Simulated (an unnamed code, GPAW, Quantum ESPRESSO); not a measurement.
# Bands by layer and vacuum level of monolayer T-TiS2, part 7 of 7

Wanted: the bands by layer, the work function or ionisation potential, and valence spectra of monolayer T-TiS2.

unnamed code, Quantum ESPRESSO 7.5 and GPAW 26.7.0; DFT, LDA, plane-wave PAW, default files, scalar-relativistic (the session's first sound run).

So far, gap on the k-mesh (eV): step 3 (relaxation, LDA) 0.119; step 4 (layer-resolved bands, DOS and potential, LDA) 0.119; step 5 (Quantum ESPRESSO: self-consistent run) 0.122; step 9 (the same cell in GPAW, LDA, GPAW) 0.127.

### Step 10. GPAW with atomic orbitals

This step: DFT, LDA, PAW datasets of GPAW, numerical atomic orbitals (LCAO), scalar-relativistic (GPAW 26.7.0).

An atomic-orbital basis pays off in large cells; this run shows what it costs in accuracy.

run.py reads:

```python
import json
import numpy as np
from ase import Atoms
from ase.parallel import paropen
from gpaw import GPAW, PW, FermiDirac, Mixer, MixerDif, setup_paths

atoms = Atoms(['S', 'Ti', 'S'],
              cell=[[3.42053, -0.0, 0.0], [-1.710265, 2.962266, 0.0], [0.0, 0.0, 17.829296]],
              scaled_positions=[[0.333333, 0.666667, 0.576514], [0.0, -0.0, 0.499952], [0.666667, 0.333333, 0.423423]],
              pbc=(True, True, True))
params = dict(mode='lcao',
              xc='LDA',
              kpts={'size': (12, 12, 1), 'gamma': True},
              occupations=FermiDirac(0.05),
              nbands=-8,
              maxiter=200,
              txt='gs.txt',
              basis='dzp',
              h=0.2,
              mixer=Mixer(0.05, 8, 80))
atoms.calc = calc = GPAW(**params)
atoms.get_potential_energy()
ef = calc.get_fermi_level()
nk, ns = len(calc.get_ibz_k_points()), calc.get_number_of_spins()
out = dict(free=atoms.get_potential_energy(force_consistent=True), ef=ef, nel=calc.get_number_of_electrons(), cell=atoms.cell[:], frac=atoms.get_scaled_positions(wrap=False),
           eig=[[calc.get_eigenvalues(k, s) for k in range(nk)] for s in range(ns)], forces=atoms.get_forces(apply_constraint=False))
out['v'] = calc.get_electrostatic_potential().mean(axis=(0, 1))
out['site_potential'] = calc.get_atomic_electrostatic_potentials()
dos = calc.dos(shift_fermi_level=False)
e = ef + np.arange(-30, 12, 0.05)
out['e'], out['dos'] = e - ef, dos.raw_dos(e, width=0.15)
kpts = [[0.333333, 0.333333, 0.0], [0.316667, 0.316667, 0.0], [0.3, 0.3, 0.0], [0.283333, 0.283333, 0.0], ..., [0.35, 0.3, 0.0]]  # list cut here
bands = calc.fixed_density(kpts=kpts, symmetry='off', txt='bands.txt')
out['band_e'] = [[bands.get_eigenvalues(k, s) for k in range(len(kpts))] for s in range(ns)]
bands.write('bands.gpw', mode='all')
with paropen('out.json', 'w') as f:
    json.dump(out, f, default=lambda a: a.tolist())
```

The run is started by

```
OMP_NUM_THREADS=1 mpirun -n 8 gpaw python run.py > run.log
```

Numbers of over 12 decimals in the logs are rounded to 6 here.

What it wrote:

```text
__  _  _
 | _ |_)|_||  |
 |__||  | ||/\| - 26.7.0

units:  Angstrom and eV
cores:  8
OpenMP: True

Versions:

Paths:

Git-hashes:

OMP_NUM_THREADS: 1

Environment variables:
  GPAW_CPUPY:          False
  GPAW_DEBUG:          False
  GPAW_MPI_BACKEND:    cgpaw
  GPAW_MPI_OPTIONS:    None
  GPAW_NO_C_EXTENSION: False
  GPAW_NO_GPU_MPI:     False
  GPAW_TRACE:          False
  GPAW_USE_GPUS:       False

Input parameters:
  mode=LCAO(),
  basis={'default': 'dzp'},
  h=0.2,
  kpts=MonkhorstPack(size=(12, 12, 1), gamma=True),
  maxiter=200,
  mixer=Pulay(name='pulay', nmaxold=8, beta=0.05, weight=80, sigma=0.015, g_ss=None),
  nbands=-8,
  occupations=Occupations(name='fermi-dirac', width=0.05, fixmagmom=False),
  xc=XC(name='LDA')

         S

       Ti
            S

Atoms  # Å, Bohr magnetons
|   | symbol |         x |        y |         z |    initial magnetic moments |
|---|--------|-----------|----------|-----------|-----------------------------|
| 0 |      S | -0.000002 | 1.974845 | 10.278839 | ( 0.0000,  0.0000,  0.0000) |
| 1 |     Ti |  0.000000 | 0.000000 |  8.913792 | ( 0.0000,  0.0000,  0.0000) |
| 2 |      S |  1.710267 | 0.987421 |  7.549334 | ( 0.0000,  0.0000,  0.0000) |

Unit cell  # Å
| periodic |         x |         y |         z |   lengths |     angles |
|----------|-----------|-----------|-----------|-----------|------------|
|      yes |  3.420530 | -0.000000 |  0.000000 |  3.420530 |  90.000000 |
|      yes | -1.710265 |  2.962266 |  0.000000 |  3.420530 |  90.000000 |
|      yes |  0.000000 |  0.000000 | 17.829296 | 17.829296 | 119.999999 |

Number of symmetries: 1
Symmetry operations  # r_c * U_cc + t_c -> r_c
|   | kind |            matrix            |
|---|------|------------------------------|
| 0 |  E   |  1, 0, 0,  0, 1, 0,  0, 0, 1 |

BZ-sampling:
  Number of BZ points: 144
  Number of IBZ points: 74

  Monkhorst-Pack size: [12, 12, 1]
  Monkhorst-Pack shift: [0.041667, 0.041667, 0.0]

K-points  # in reciprocal-cell coordinates
|     |                                coordinates |     weight |
|-----|--------------------------------------------|------------|
|   0 | ( -0.00000000,  -0.00000000,   0.00000000) | 0.00694444 |
|   1 | ( -0.00000000,   0.08333333,   0.00000000) | 0.01388889 |
|   2 | ( -0.00000000,   0.16666667,   0.00000000) | 0.01388889 |
|   3 | ( -0.00000000,   0.25000000,   0.00000000) | 0.01388889 |
|   4 | ( -0.00000000,   0.33333333,   0.00000000) | 0.01388889 |
|   5 | ( -0.00000000,   0.41666667,   0.00000000) | 0.01388889 |
|   6 | ( -0.00000000,   0.50000000,   0.00000000) | 0.00694444 |
|   7 | (  0.08333333,  -0.41666667,   0.00000000) | 0.01388889 |
|   8 | (  0.08333333,  -0.33333333,   0.00000000) | 0.01388889 |
|   9 | (  0.08333333,  -0.25000000,   0.00000000) | 0.01388889 |
| ... |                                            |            |
[...]
basis functions: 55
Spin-components: 1 (collinear spins)
Bands:           20
Projectors:      16
Spin-degeneracy: 2
Datatype:        <class 'complex'>

  Storage: CPU
  Wave functions: 1_302_400 bytes (162_800 per core)

Parallelization:
  kpt:    8
  domain: 1
  band:   1

Density:
  Valence electrons: 24.0
  Components: 1
  Grid points: [16 16 88]
  Charge: 0.0  # |e|

Potential:
  Grid points: [16 16 88]

species:
  S:
    name:    Sulfur
    Z:       16.0
    valence: 6
    core:    10
    charge:  0.0  # [|e|]
    file:    S.LDA.gz
    compensation charges:
      type: gauss
      rc: 0.24  # [Å]
      lmax: 2
    cutoffs:
      filter: 1.77  # [Å]
      core: 1.66  # [Å]
    projectors
    | kind |    occ | energy [eV] | rcut [Å] |
    |------|--------|-------------|----------|
    |   3s |  2.000 |     -17.278 |    0.974 |
    |   3p |  4.000 |      -7.106 |    0.979 |
    |    s |        |       9.933 |    0.974 |
    |    p |        |      20.105 |    0.979 |
    |    d |        |       0.000 |    0.900 |

    LCAO basis set for S:
      Name: dzp
      File: S.dzp.basis.gz
      Number of radial functions: 5
      Number of spherical harmonics: 13
        l=0, rc=5.5156 Bohr: 3s-sz confined orbital
        l=1, rc=6.9375 Bohr: 3p-sz confined orbital
        l=0, rc=3.0469 Bohr: 3s-dz split-valence wave
        l=1, rc=3.9375 Bohr: 3p-dz split-valence wave
        l=2, rc=6.9375 Bohr: d-type Gaussian polarization
      Number of RI-basis functions 0

  Ti:
    name:    Titanium
    Z:       22.0
    valence: 12
    core:    10
    charge:  0.0  # [|e|]
    file:    Ti.LDA.gz
    compensation charges:
      type: gauss
      rc: 0.38  # [Å]
      lmax: 2
    cutoffs:
      filter: 2.23  # [Å]
      core: 1.02  # [Å]
    projectors
    | kind |    occ | energy [eV] | rcut [Å] |
    |------|--------|-------------|----------|
    |   3s |  2.000 |     -62.257 |    1.270 |
    |   4s |  2.000 |      -4.593 |    1.270 |
    |   3p |  6.000 |     -38.791 |    1.058 |
    |   4p |  0.000 |      -1.536 |    1.058 |
    |   3d |  2.000 |      -4.463 |    1.058 |
    |    d |        |      22.748 |    1.058 |

    LCAO basis set for Ti:
      Name: dzp
      File: Ti.dzp.basis.gz
      Number of radial functions: 11
      Number of spherical harmonics: 29
        l=0, rc=3.4375 Bohr: 3s-sz confined orbital
[...]
Density:
  Valence electrons: 24.0
  Components: 1
  Grid points: [16 16 88]
  Charge: 0.0  # |e|

Potential:
  Grid points: [16 16 88]

species:
  S:
    name:    Sulfur
    Z:       16.0
    valence: 6
    core:    10
    charge:  0.0  # [|e|]
    file:    S.LDA.gz
    compensation charges:
      type: gauss
      rc: 0.24  # [Å]
      lmax: 2
    cutoffs:
      filter: 1.77  # [Å]
      core: 1.66  # [Å]
    projectors
    | kind |    occ | energy [eV] | rcut [Å] |
    |------|--------|-------------|----------|
    |   3s |  2.000 |     -17.278 |    0.974 |
    |   3p |  4.000 |      -7.106 |    0.979 |
    |    s |        |       9.933 |    0.974 |
    |    p |        |      20.105 |    0.979 |
    |    d |        |       0.000 |    0.900 |

    LCAO basis set for S:
      Name: dzp
      File: S.dzp.basis.gz
      Number of radial functions: 5
      Number of spherical harmonics: 13
        l=0, rc=5.5156 Bohr: 3s-sz confined orbital
        l=1, rc=6.9375 Bohr: 3p-sz confined orbital
        l=0, rc=3.0469 Bohr: 3s-dz split-valence wave
        l=1, rc=3.9375 Bohr: 3p-dz split-valence wave
        l=2, rc=6.9375 Bohr: d-type Gaussian polarization
      Number of RI-basis functions 0

  Ti:
    name:    Titanium
    Z:       22.0
    valence: 12
    core:    10
    charge:  0.0  # [|e|]
    file:    Ti.LDA.gz
    compensation charges:
      type: gauss
      rc: 0.38  # [Å]
      lmax: 2
    cutoffs:
      filter: 2.23  # [Å]
      core: 1.02  # [Å]
    projectors
    | kind |    occ | energy [eV] | rcut [Å] |
    |------|--------|-------------|----------|
    |   3s |  2.000 |     -62.257 |    1.270 |
    |   4s |  2.000 |      -4.593 |    1.270 |
    |   3p |  6.000 |     -38.791 |    1.058 |
    |   4p |  0.000 |      -1.536 |    1.058 |
    |   3d |  2.000 |      -4.463 |    1.058 |
    |    d |        |      22.748 |    1.058 |

    LCAO basis set for Ti:
      Name: dzp
      File: Ti.dzp.basis.gz
      Number of radial functions: 11
      Number of spherical harmonics: 29
        l=0, rc=3.4375 Bohr: 3s-sz confined orbital
        l=0, rc=9.9062 Bohr: 4s-sz confined orbital
        l=1, rc=3.8906 Bohr: 3p-sz confined orbital
        l=1, rc=13.1094 Bohr: 4p-sz confined orbital
        l=2, rc=6.6250 Bohr: 3d-sz confined orbital
        l=0, rc=2.1406 Bohr: 3s-dz split-valence wave
        l=0, rc=6.0156 Bohr: 4s-dz split-valence wave
        l=1, rc=2.3125 Bohr: 3p-dz split-valence wave
        l=1, rc=8.1094 Bohr: 4p-dz split-valence wave
        l=2, rc=3.8594 Bohr: 3d-dz split-valence wave
        l=1, rc=9.9062 Bohr: p-type Gaussian polarization
      Number of RI-basis functions 0

Reference energy: -44823.116946  # eV

eigensolver:
  <gpaw.new.lcao.eigensolver.LCAOEigensolver object at 0x502c7fc9eba0>
density mixing:
  Pulay-Mixer
  Linear mixing parameters: 0.05
  Old densities: 8
  Fourier metric: weight=80, sigma=0.015

occupation numbers:
  Fermi-Dirac:
    width: 0.0500  # eV

FastPoissonSolver using
    Stencil: 8*3+1=25 point O(h^6) finite-difference Laplacian
    FFT axes: [np.int64(0), np.int64(1), np.int64(2)]
    FST axes: []

xc functional:
  name: None
interpolation: tri-quintic # 5. degree polynomial

convergence criteria:
- Maximum [total energy] change in last 3 cyles: 0.0005 eV / valence electron
- Maximum integral of absolute [dens]ity change: 0.0001 electrons / valence electron
- Maximum integral of absolute [eigenst]ate change: 4e-08 eV^2 / valence electron
maximum number of iterations: 200

SCF iterations
|iter     |      energy | eigst |  dens |
|---------|-------------|-------|-------|
|iter:   1|  -20.571655 |      c|       |
|iter:   2|  -20.408481 |      c| -1.18 |
|iter:   3|  -20.137207 |      c| -1.23 |
|iter:   4|  -20.539509 |      c| -1.42 |
|iter:   5|  -20.122461 |      c| -1.22 |
|iter:   6|  -20.248345 |      c| -1.53 |
|iter:   7|  -20.072164 |      c| -1.39 |
|iter:   8|  -20.050876 |      c| -1.88 |
|iter:   9|  -20.051574 |      c| -2.44 |
|iter:  10|  -20.051193c|      c| -2.38 |
|iter:  11|  -20.050790c|      c| -2.49 |
|iter:  12|  -20.050545c|      c| -2.56 |
|iter:  13|  -20.049656c|      c| -2.61 |
|iter:  14|  -20.049649c|      c| -3.90 |
|iter:  15|  -20.049648c|      c| -4.21c|

Converged in 15 steps
Energy contributions relative to reference atoms: (reference = -44823.116946)

Energy contributions:
  Kinetic:          23.576873
  Coulomb:         -25.114474
  Zero:              0.275086
  External:          0.000000
  Xc:              -18.785602
  Entropy:          -0.003063
  Spinorbit:         0.000000
  ----------------------------
  Free energy:     -20.051180
  Extrapolated:    -20.049648

dipole moment: (-5.483086, -9.496740, -0.000130)  # |e|*Ang

Fermi level: -2.274
Eigenvalues  # (at kpt = [-0.000, -0.000, 0.000])
| band index |      eig [eV] | occ [0-2] |
|------------|---------------|-----------|
|          0 |       -59.332 |     2.000 |
|        ... |               |           |
|          4 |       -15.949 |     2.000 |
|          5 |       -14.528 |     2.000 |
|          6 |        -6.941 |     2.000 |
|          7 |        -5.359 |     2.000 |
|          8 |        -5.358 |     2.000 |
|          9 |        -3.572 |     2.000 |
|         10 |        -2.292 |     1.178 |
|         11 |        -2.291 |     1.167 |
|         12 |        -1.966 |     0.004 |
|         13 |        -1.965 |     0.004 |
|         14 |        -1.072 |     0.000 |
|         15 |         1.573 |     0.000 |
|         16 |         1.576 |     0.000 |
|         17 |         4.237 |     0.000 |
|         18 |         4.859 |     0.000 |
|         19 |         4.878 |     0.000 |

Gap: 0.113 eV
Transition (v -> c):
  (s=0, k=0, n=11, [-0.00, -0.00, 0.00]) -> (s=0, k=6, n=12, [-0.00, 0.50, 0.00])
Direct/indirect transitions are different
Direct gap: 0.325 eV
Transition at: (s=0, k=0, n=11, [-0.00, -0.00, 0.00])

Forces  # eV/Ang
|        x |        y |        z |
|----------|----------|----------|
|  0.00044 | -0.00021 |  0.28357 |  # S    0
| -0.00000 |  0.00000 |  0.00472 |  # Ti   1
| -0.00044 |  0.00021 | -0.29025 |  # S    2

```

Numbers from this step:

| Property | Result |
| --- | --- |
| free energy | -20.05 eV |
| Fermi energy | -2.274 eV |
| gap on the k-mesh | 0.1128 eV |
| ionisation potential, upper face | 5.995 eV |
| upper vacuum level less the lowest empty level (Kohn–Sham affinity) | 5.883 eV |
| ionisation potential, lower face | 5.995 eV |

A(k,E), total over k along the path and E. Zero: valence-band maximum.

Ten even steps from '0' (0.02 eV⁻¹) to '9' (3.47 eV⁻¹), each cell a mean:
```
443333465320001334421000012344
111122111000000011100000000111
111112221100000111222211111111
777665544432123455555555556677
444444445544444542222222223344
111223334467676443221111133221
000000011115962112223333310000
000000112246355321110011000000
000012334773236765421111000000
001232124422322323456544311000
234311333100000131112344565432
975444442111111123212222335679
334775443345654445545666667533
124324432343234422343211112421
543235665210001246543333332345
776653222333223332332211222367
111110000011111000012311123321
000000000000000000000123321000
000000000000000000000000000000
000000000000000000000000000000
000000000000000000000000000000
000000000000000000000000000000
```
Columns: k along the path (Å⁻¹) from 0 to 2.90; rows upwards: E (eV) from -7.68 to 3.30.

Peaks of A(k,E) at the labelled points: for each region the eleven nearest the zero at most, each over 6 % of that point's highest, and the highest may be left out; weight and spread sum the levels within three half widths or 0.3 eV, so near peaks share levels. Peaks of the spectral function, the first 40 of 53 rows:

```csv
point,weight on,E (eV),A (1/eV),weight near the peak,rms spread of levels (eV)
K,total,-4.3,4.238,3,0.081
K,total,-2.38,3.828,3,0.13
K,total,0.92,1.895,1,0
K,total,1.6,3.362,2,0.001
K,total,3.36,3.235,2,0.001
K,top,-4.3,1.216,0.868,0.082
K,top,-2.4,1.171,0.97,0.135
K,top,0.94,0.155,0.069,0
K,top,1.6,0.411,0.245,0.001
K,top,3.36,0.692,0.43,0.001
K,middle,-4.32,0.845,0.572,0.071
K,middle,-2.36,0.973,0.63,0.072
K,middle,0.92,1.151,0.615,0
K,middle,1.6,2.048,1.227,0.001
K,middle,3.36,1.306,0.802,0.001
Γ,total,-4.64,1.66,1,0
Γ,total,-3.06,3.256,2,0
Γ,total,-1.28,1.775,1,0
Γ,total,0.04,4.214,4,0.163
Γ,total,0.3,4.232,4,0.163
Γ,total,1.22,1.865,1,0
Γ,top,-4.64,0.443,0.269,0
Γ,top,-3.06,0.63,0.384,0
Γ,top,-1.28,0.509,0.292,0
Γ,top,0,1.26,0.877,0.119
Γ,top,1.22,0.419,0.231,0
Γ,middle,-4.64,0.623,0.377,0
Γ,middle,-3.06,1.25,0.772,0
Γ,middle,-1.28,0.36,0.191,0
Γ,middle,0.32,2.066,1.371,0.094
Γ,middle,1.2,0.488,0.238,0
M,total,-5.38,1.662,1,0
M,total,-4.12,1.74,1,0
M,total,-2.86,3.297,2,0.022
M,total,-1.82,2.251,2,0.155
M,total,-1.58,2.218,2,0.155
M,total,0.12,1.719,1,0
M,total,1.38,2.067,2,0.177
M,total,1.7,2.053,2,0.177
M,top,-5.38,0.465,0.279,0
```

From the valence-band maximum. Planar mean, electrostatic potential against z:

```csv
z (Å),"planar mean, electrostatic potential (eV)"
0.0,6.00
0.5,6.00
1.0,6.00
1.5,6.00
2.0,6.00
2.5,6.00
3.0,5.99
3.5,5.99
4.0,5.99
4.5,5.99
5.0,5.99
5.5,5.95
6.0,5.70
6.5,4.37
7.0,-1.58
7.5,-15.3
8.0,-7.74
8.5,-8.89
9.0,-13.9
9.5,-6.66
10.0,-11.4
10.5,-11.1
11.0,1.41
11.5,5.07
12.0,5.84
12.5,5.97
13.0,5.99
13.5,6.00
14.0,6.00
14.5,6.00
15.0,6.00
15.5,6.00
16.0,6.00
16.5,6.00
17.0,6.00
17.5,6.00
```

The DOS has structure finer than the step of the table below, so its rows give means over 0.5 eV, whole bins alone (the curve runs from -14.9 to 6.67 eV). Peaks (eV: height): -12.03: 7.03, -4.13: 4.97, -2.93: 7.43, -1.83: 3.65, 1.47: 6.95, 3.07: 3.71, 3.57: 3.74.

The DOS by E, zero at the valence-band maximum; means over each step:

```csv
E (eV),DOS (states/eV/cell)
-14.5,0
-14.0,0.0183
-13.5,0.501
-13.0,0.775
-12.5,1.46
-12.0,5.03
-11.5,0.219
-11.0,0
-10.5,0
-10.0,0
-9.5,0
-9.0,0
-8.5,0
-8.0,0
-7.5,0
-7.0,0
-6.5,0
-6.0,8.0e-5
-5.5,0.289
-5.0,1.13
-4.5,2.58
-4.0,3.47
-3.5,1.49
-3.0,5.29
-2.5,2.59
-2.0,2.33
-1.5,2.45
-1.0,1.80
-0.5,0.514
0.0,0.476
0.5,2.59
1.0,1.91
1.5,5.88
2.0,1.20
2.5,0.0160
3.0,2.29
3.5,3.28
4.0,2.34
4.5,0.0753
5.0,0
5.5,0
6.0,0.00334
```

Levels are drawn here with a half width of 0.2 eV, so heights of A(k,E) don't compare between steps with other widths.

### Step 11. The programs side by side

Same cell, functional and SCF mesh; potentials, basis and cutoffs are each program's own. Levels count from each run's own zero. The LCAO run uses a double-zeta polarised basis, which isn't converged: its levels can miss those of plane waves by tenths of an eV or more, filled ones included.

```csv
quantity,unnamed code,QE,GPAW,GPAW LCAO
"ionisation potential, upper face (eV)",6.00,6.01,6.01,6.00
level at K (eV),-2.33,-2.33,-2.33,-2.37
level at K (eV),0.95,0.96,0.96,0.92
level at K (eV),1.62,1.63,1.63,1.59
level at K (eV),1.62,1.63,1.63,1.59
level at Γ (eV),-1.29,-1.29,-1.29,-1.28
level at Γ (eV),0.00,0.00,0.00,0.00
level at Γ (eV),0.35,0.36,0.36,0.33
level at Γ (eV),1.18,1.19,1.19,1.22
level at M (eV),-1.49,-1.49,-1.49,-1.54
level at M (eV),0.12,0.12,0.13,0.11
level at M (eV),1.40,1.41,1.41,1.36
level at M (eV),1.76,1.76,1.76,1.71
```

### Step 12. What came out

| Item | Value |
| --- | --- |
| ionisation potential | 6.00 eV |
| electron affinity (Kohn–Sham) | 5.88 eV |

The valence top of monolayer T-TiS2 lies 6.00 eV below the vacuum and the lowest empty level 5.88 eV. The gap on the path is indirect, from Γ to M. At 21.2 eV the valence spectrum has its highest listed peaks within 10.5 eV at 1.7 eV (S 3p), 2.8 eV (S 3p) and 4.1 eV (S 3p). At 1486.7 eV the valence spectrum has its highest listed peaks within 13 eV at 1.7 eV (S 3p), 2.8 eV (S 3p), 4.1 eV (S 3p) and 12.0 eV (S 3s). The shell named is the one with most of the intensity, cross sections included, not always the one with most states there. In the main run, from 1486.7 eV towards hard X-rays the S 3s share grows by 23 points, as its cross section falls more slowly with photon energy than those of the shells it gains on. The plane-wave programs agree on the ionisation potential, upper face to 0.01 eV. Over the 12 levels in this table, those of QE differ from the unnamed code's by 0.004 eV on average and 0.008 eV at most, matching each to the nearest level within 0.3 eV. Over the 12 levels in this table, those of GPAW differ from the unnamed code's by 0.005 eV on average and 0.008 eV at most, matching each to the nearest level within 0.3 eV. Over the 12 levels in this table, those of GPAW LCAO differ from the unnamed code's by 0.029 eV on average and 0.054 eV at most, matching each to the nearest level within 0.3 eV. The structure comes from a computed Materials Project entry, not from a measurement. The in-plane lattice is the parent's, not this functional's own, and band edges are sensitive to such strain. The affinity uses the Kohn–Sham gap, which is too small, so the true affinity is lower and the true ionisation potential usually higher.

[Logs are printed without paths, hosts, clocks, repeated set-up lines and the standing remarks that a program may print on its own settings, such as how far it seeks lower states.]

[Hosts, paths, dates, database ids (printed as entryN), source tags and the programs' standing remarks are cut or masked in the printed files.]

[Maps of the electrostatic potential energy from the unnamed code leave out the sawtooth potential of an applied field or a dipole correction, so their vacuum need not be flat; work functions include it.]
